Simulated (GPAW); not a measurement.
RbBr (Fm-3m): ε∞ against the local-field cutoff

The size of the dielectric matrix of RbBr (Fm-3m) is raised step by step, on the same bands.

The structure is cubic, space group Fm-3m (No. 225). The conventional cell has a = 6.854 Å, b = 6.854 Å, c = 6.854 Å, α = 90.00°, β = 90.00°, γ = 90.00°. Rb on site a has 6 Br at 3.43 Å as nearest neighbours. Around Br on site b lie 6 Rb at 3.43 Å.

Method: GPAW 26.7.0, PBE, RPA, k-mesh 9×9×9, Lorentzian half width 0.15 eV.

Launch of the response step: `OMP_NUM_THREADS=1 python df.py`. The series took 3.7 min in all, its band step included, on 1 thread of Arm Neoverse V2 (shared host).

| cutoff (eV) | time of the step (s) | ε∞ |
| --- | --- | --- |
| 20 | 10 | 2.4142 |
| 40 | 11 | 2.3545 |
| 60 | 11 | 2.3539 |
| 100 | 18 | 2.3467 |
| 150 | 43 | ? |

The number of plane waves grows as cutoff^(3/2); a common extrapolation takes the result as linear in its inverse.

Working, on the rows shown:

| x = cutoff^(−3/2) (eV^−3/2) | y = ε∞ |
| --- | --- |
| 0.0111803 | 2.4142 |
| 0.00395285 | 2.3545 |
| 0.00215166 | 2.3539 |
| 0.001 | 2.3467 |

Means: x̄ = 0.0045712, ȳ = 2.3673. Σ(x − x̄)(y − ȳ) = 0.0004239, Σ(x − x̄)² = 6.267e-05. Slope = 0.0004239 / 6.267e-05 = 6.763; intercept = ȳ − slope · x̄ = 2.3364. The line misses the rows shown by at most 0.0086.

Problem. What does the fit predict for the withheld row, and how well does it do?

Solution. At x = 0.00054433 the line gives y = 2.3401. The run gave 2.3450, so the extrapolation is off by 0.0049, 7 % of the range in the table. The law describes these rows poorly: it misses even the rows shown by over a tenth of the range.

Refitted with all rows, the slope is 6.554 and the intercept 2.3382. The line reaches 2.338 at infinite cutoff, 0.3 % from the last run, while the last two runs differ by 0.07 %. ε∞ moves in steps as shells of reciprocal vectors enter, so the limit is good only to about the larger of these. The cell comes from an older database entry, whose edges can be off by a per cent or so. Excitons are left out; PBE gaps are as a rule too small. The values come from a sum over the points of one k-mesh and carry its error, which grows as the direct gap shrinks. Spin-orbit coupling is left out.
